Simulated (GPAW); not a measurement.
# Near-edge structure at the I K edge of AgI (F-43m)

Aim: the dependence of the I K near-edge features of AgI (F-43m) on volume.

Main program and level: GPAW 26.7.0; X-ray absorption from dipole matrix elements to empty bands, plane-wave PAW revPBE.

The database entry behind the starting cell differs from later determinations by our own check (about 0.3 % short), so it need not match the best structure at ambient conditions.

## 1. The starting structure

It takes space group F-43m (No. 216, cubic). The conventional cell has a = 6.473 Å, b = 6.473 Å, c = 6.473 Å, α = 90.00°, β = 90.00°, γ = 90.00°. Nearest to I lie 4 Ag at 2.80 Å. Ag has 4 I at 2.80 Å nearest. Farther neighbours and most contacts between anions are not listed.

Structure file:

```xyz
2
Lattice="0.0000 3.2365 3.2365 3.2365 0.0000 3.2365 3.2365 3.2365 0.0000" Properties=species:S:1:pos:R:3 pbc="T T T"
I     4.8548    4.8548    4.8548
Ag    0.0000    0.0000    0.0000
```

## 2. The field without a hole

A plain self-consistent run shows whether there is a gap, which decides the set-up of the core-hole run.

Input file scf.py:

```python
import numpy as np
from ase import Atoms
from ase.parallel import parprint, paropen
from gpaw import GPAW, PW, FermiDirac, Mixer, MixerDif, setup_paths
from gpaw.test import gen
setup_paths.insert(0, '.')
gen('I', name='nch1s', xcname='revPBE', corehole=(1, 0, 0), write_xml=True)
from gpaw.mpi import world
world.barrier()

atoms = Atoms('IAg',
    cell=[[0, 3.2365, 3.2365],
     [3.2365, 0, 3.2365],
     [3.2365, 3.2365, 0]],
    scaled_positions=[[0.75, 0.75, 0.75],
     [0, 0, 0]],
    pbc=True)
atoms.calc = calc = GPAW(legacy_gpaw=True, mode=PW(430), xc='revPBE', setups={0: 'nch1s'},
    kpts={'size': (7, 7, 7), 'gamma': True}, occupations=FermiDirac(0.05),
    charge=0, mixer=Mixer(0.1, 5, 50), maxiter=150,
    convergence={'density': 0.0001}, txt='scf.txt')
energy = atoms.get_potential_energy() + calc.get_reference_energy()
ef = calc.get_fermi_level()
out = dict(energy=energy, fermi=ef, forces=atoms.get_forces().tolist())
parprint(f'all-electron energy {energy:.4f} eV, Fermi level {ef:.4f} eV')
ev = np.array([[calc.get_eigenvalues(k, s) for k in range(len(calc.get_ibz_k_points()))] for s in range(calc.get_number_of_spins())])
out['homo'], out['lumo'], out['counts'] = ev[ev < ef].max(), ev[ev > ef].min(), sorted(set((ev < ef).sum((0, 2)).tolist()))
out['filled'] = (ev[:, 0] < ef).sum(1).tolist()
import json
with paropen('out.json', 'w') as f:
    json.dump(out, f)
```

On the command line:

```
OMP_NUM_THREADS=1 mpirun -n 2 gpaw python scf.py
```

Numbers of over 12 decimals in the logs are rounded to 6 here.

The log of the run:

```text
Input parameters:
  convergence: {density: 0.0001}
  kpts: {gamma: True,
         size: (7, 7, 7)}
  maxiter: 150
  mixer: {backend: pulay,
          beta: 0.1,
          method: separate,
          nmaxold: 5,
          weight: 50}
  mode: {ecut: 430.0,
         name: pw}
  occupations: {fixmagmom: False,
                name: fermi-dirac,
                width: 0.05}
  setups: {0: nch1s}
  xc: revPBE

Initialize ...

[... PAW data sets ...]

Reference energy: -338151.474825  # eV

Spin-paired calculation

[... convergence settings ...]
Symmetries present (total): 24
  [... symmetry matrices ...]

343 k-points: 7 x 7 x 7 Monkhorst-Pack grid
20 k-points in the irreducible part of the Brillouin zone
       k-points in crystal coordinates                weights
   0:     0.00000000    0.00000000    0.00000000          1/343
   1:     0.14285714    0.14285714    0.00000000          6/343
   2:     0.14285714    0.14285714    0.14285714          8/343
   3:     0.28571429    0.14285714    0.14285714         12/343
   4:     0.28571429    0.28571429    0.00000000          6/343
   5:     0.28571429    0.28571429    0.14285714         24/343
   6:     0.28571429    0.28571429    0.28571429          8/343
   7:     0.42857143   -0.28571429   -0.28571429         12/343
   8:     0.42857143    0.28571429   -0.42857143         48/343
   9:     0.42857143    0.28571429   -0.28571429         24/343
          ...
  19:     0.42857143    0.42857143    0.42857143          8/343

Wave functions: Plane wave expansion
  Cutoff energy: 430.000 eV
  Number of coefficients (min, max): 1362, 1392
  Pulay-stress correction: 0.000000 eV/Ang^3 (de/decut=0.000000)
  Using FFTW library
  Wavefunction extrapolation:
    Improved wavefunction reuse through dual PAW basis

Occupation numbers: Fermi-Dirac:
  width: 0.0500  # eV

Eigensolver
   Davidson(niter=2)

Densities:
  Coarse grid: 24*24*24 grid
  Fine grid: 48*48*48 grid
  Total Charge: 0.000000

Density mixing:
  Method: separate
  Backend: pulay
  Linear mixing parameter: 0.1
  old densities: 5
  Width of damping distribution: 1.1
  Damping of long wavelength oscillations: 50

[... Hamiltonian set-up ...]
Number of atoms: 2
Number of atomic orbitals: 16
Number of bands in calculation: 16
Number of valence electrons: 24
Bands to converge: occupied

... initialized

Initializing position-dependent things.

Density initialized from atomic densities
Creating initial wave functions:
  16 bands from LCAO basis set

                      I

       Ag

Atomic positions and initial magnetic moments

Positions:
   0 I      4.854750    4.854750    4.854750    ( 0.0000,  0.0000,  0.0000)
   1 Ag     0.000000    0.000000    0.000000    ( 0.0000,  0.0000,  0.0000)

Unit cell:
           periodic     x           y           z      points  spacing
  1. axis:    yes    0.000000    3.236500    3.236500    24     0.1557
  2. axis:    yes    3.236500    0.000000    3.236500    24     0.1557
  3. axis:    yes    3.236500    3.236500    0.000000    24     0.1557

  Lengths:   4.577102   4.577102   4.577102
  Angles:   60.000000  60.000000  60.000000

Effective grid spacing dv^(1/3) = 0.1699

iter:   1    -4.266179
iter:   2    -4.236876   -2.05  -1.70
iter:   3    -4.203958   -2.06  -1.74
iter:   4    -4.202853   -3.17  -1.93
iter:   5    -4.211490c  -2.96  -1.92
iter:   6    -4.205249c  -3.22  -2.61
iter:   7    -4.206374c  -3.65  -2.78
iter:   8    -4.205346c  -4.16  -3.02
iter:   9    -4.205402c  -4.60  -3.45
iter:  10    -4.205383c  -5.80  -3.52
iter:  11    -4.205376c  -6.08  -4.05c
iter:  12    -4.205376c  -6.91  -4.49c
iter:  13    -4.205376c  -8.24c -4.66c

Converged after 13 iterations.

Dipole moment: (4.784562, 4.784562, 4.784562) |e|*Ang

Energy contributions relative to reference atoms: (reference = -338151.474825)

Kinetic:        +12.272770
Potential:      -11.888985
External:        +0.000000
XC:              -4.706717
Entropy (-ST):   -0.000000
Local:           +0.117556
SIC:             +0.000000
--------------------------
Free energy:     -4.205376
Extrapolated:    -4.205376

Showing only first 2 kpts
 Kpt  Band  Eigenvalues  Occupancy
  0    10      3.24473    2.00000
  0    11      3.24473    2.00000
  0    12      4.73029    0.00000
  0    13      9.04297    0.00000

  1    10      2.87682    2.00000
  1    11      2.87682    2.00000
  1    12      5.74598    0.00000
  1    13      8.34188    0.00000

Fermi level: 4.02267

Gap: 1.486 eV
Transition (v -> c):
  (s=0, k=0, n=11, [0.00, 0.00, 0.00]) -> (s=0, k=0, n=12, [0.00, 0.00, 0.00])
No difference between direct/indirect transitions

Forces in eV/Ang:
  0 I    -0.00000    0.00000   -0.00000
  1 Ag   -0.00000    0.00000   -0.00000
Scalar-relativistic atomic revPBE calculation for I (Iodine, Z=53)
Core hole in 1s state (1s occupation: 2.0)
750 radial gridpoints.
|------------------------------------------------|
|------------------------------------------------|
[... the atom generator's iteration count ...]

Energy contributions:
-------------------------
Kinetic:    +7458.219473
XC:          -181.213862
Potential: -14389.746567
-------------------------
Total:      -7112.740956

state      eigenvalue         ekin         rmax
-----------------------------------------------
1s^2.0 : -1210.529000  1546.085059        0.018
2s^2.0 :  -187.106487   323.841455        0.099
2p^6.0 :  -168.095031   304.804532        0.079
3s^2.0 :   -37.766815    94.309455        0.286
3p^6.0 :   -31.582121    87.268161        0.279
3d^10.0:   -22.268103    79.659917        0.232
4s^2.0 :    -6.629848    26.641015        0.681
4p^6.0 :    -4.688591    22.944306        0.715
4d^10.0:    -1.846730    16.737145        0.778
5s^2.0 :    -0.636574     4.392487        1.708
5p^5.0 :    -0.258981     2.721582        2.033
-----------------------------------------------
(units: Bohr and Hartree)

Generating PAW setup
Kinetic energy of the core from tauc = 7675.632281585898
Cutoffs:
rc(s)=2.200
rc(p)=2.200
rc(d)=2.200
rc(vbar)=1.980
rc(comp)=2.200
rc(nct)=2.200

Kinetic energy of the core states: 7435.826588
Charge: 0.0
Core electrons: 46.0
Valence electrons: 7.0
Pseudo-core charge: 1.937080
Shape function alpha=2.066
Pseudo-electron charge 9.795966
state    eigenvalue         norm
--------------------------------
5s(2) :    -0.636574     1.300942
*s    :     0.363426
5p(5) :    -0.258981     1.051400
*p    :     0.741019
*d    :     0.000000
--------------------------------

Diagonalizing with gridspacing h=0.050

state   all-electron     PAW
-------------------------------
5s:      -0.636574    -0.636963
5p:      -0.258981    -0.259287
*d:                    0.032953
*f:                    0.070574
-------------------------------
all-electron energy -338155.6802 eV, Fermi level 4.0227 eV
```

Wall time 7.1 s (2 MPI ranks of Arm Neoverse V2, shared host); peak memory 0.18 GiB; 14 s of CPU time.

The mesh shows a gap of 1.49 eV, so the hole is first treated in a charged cell, without the excited electron.

## 3. Reference energy of the supercell

The photon energy needs a difference of total energies, so the cell and mesh of the coming hole run are first run without a hole.

Changes to scf.py since step 2:

```diff
@@ -10,11 +10,17 @@
 
-atoms = Atoms('IAg',
-    cell=[[0, 3.2365, 3.2365],
-     [3.2365, 0, 3.2365],
-     [3.2365, 3.2365, 0]],
+atoms = Atoms('I4Ag4',
+    cell=[[0, 0, 6.473],
+     [6.473, 0, 0],
+     [0, 6.473, 0]],
     scaled_positions=[[0.75, 0.75, 0.75],
-     [0, 0, 0]],
+     [0.75, 0.25, 0.25],
+     [0.25, 0.25, 0.75],
+     [0.25, 0.75, 0.25],
+     [0, 0, 0],
+     [0, 0.5, 0.5],
+     [0.5, 0.5, 0],
+     [0.5, 0, 0.5]],
     pbc=True)
 atoms.calc = calc = GPAW(legacy_gpaw=True, mode=PW(430), xc='revPBE', setups={0: 'nch1s'},
-    kpts={'size': (7, 7, 7), 'gamma': True}, occupations=FermiDirac(0.05),
+    kpts={'size': (3, 3, 3), 'gamma': True}, occupations=FermiDirac(0.02),
     charge=0, mixer=Mixer(0.1, 5, 50), maxiter=150,
```

The log of the run:

```text
Input parameters:
  convergence: {density: 0.0001}
  kpts: {gamma: True,
         size: (3, 3, 3)}
  maxiter: 150
  mixer: {backend: pulay,
          beta: 0.1,
          method: separate,
          nmaxold: 5,
          weight: 50}
  mode: {ecut: 430.0,
         name: pw}
  occupations: {fixmagmom: False,
                name: fermi-dirac,
                width: 0.02}
  setups: {0: nch1s}
  xc: revPBE

Initialize ...

[...]
5s(2) :    -0.636574     1.300942
*s    :     0.363426
5p(5) :    -0.258981     1.051400
*p    :     0.741019
*d    :     0.000000
--------------------------------

Diagonalizing with gridspacing h=0.050

state   all-electron     PAW
-------------------------------
5s:      -0.636574    -0.636963
5p:      -0.258981    -0.259287
*d:                    0.032953
*f:                    0.070574
-------------------------------
all-electron energy -1352622.7187 eV, Fermi level 4.0280 eV
[key lines of the parts left out:]
Converged after 13 iterations.
Dipole moment: (-0.000015, -0.000015, -0.000015) |e|*Ang
Free energy:    -16.824178
Fermi level: 4.02804
```

Elapsed: 21 s, on 2 MPI ranks; peak memory 0.26 GiB.

Reference energy: -1352622.719 eV with the cores included.

[end of part 1 of 3]

[Banner, clock and machine lines of the logs are left out without a mark of their own.]

[Logs are printed without paths, hosts, clocks, repeated set-up lines and the standing remarks that a program may print on its own settings, such as how far it seeks lower states.]

[Hosts, paths, dates, database ids (printed as entryN), source tags and the programs' standing remarks are cut or masked in the printed files.]

[Lists of maxima count a maximum above −3 eV only where it reaches 4 % of the highest in the window and stands out from its surroundings by 2 % of it (1.5 % where it reaches 55 %); shoulders and weaker maxima are passed over, and of the rest the first, up to two pre-edge ones and the few strongest are named.]
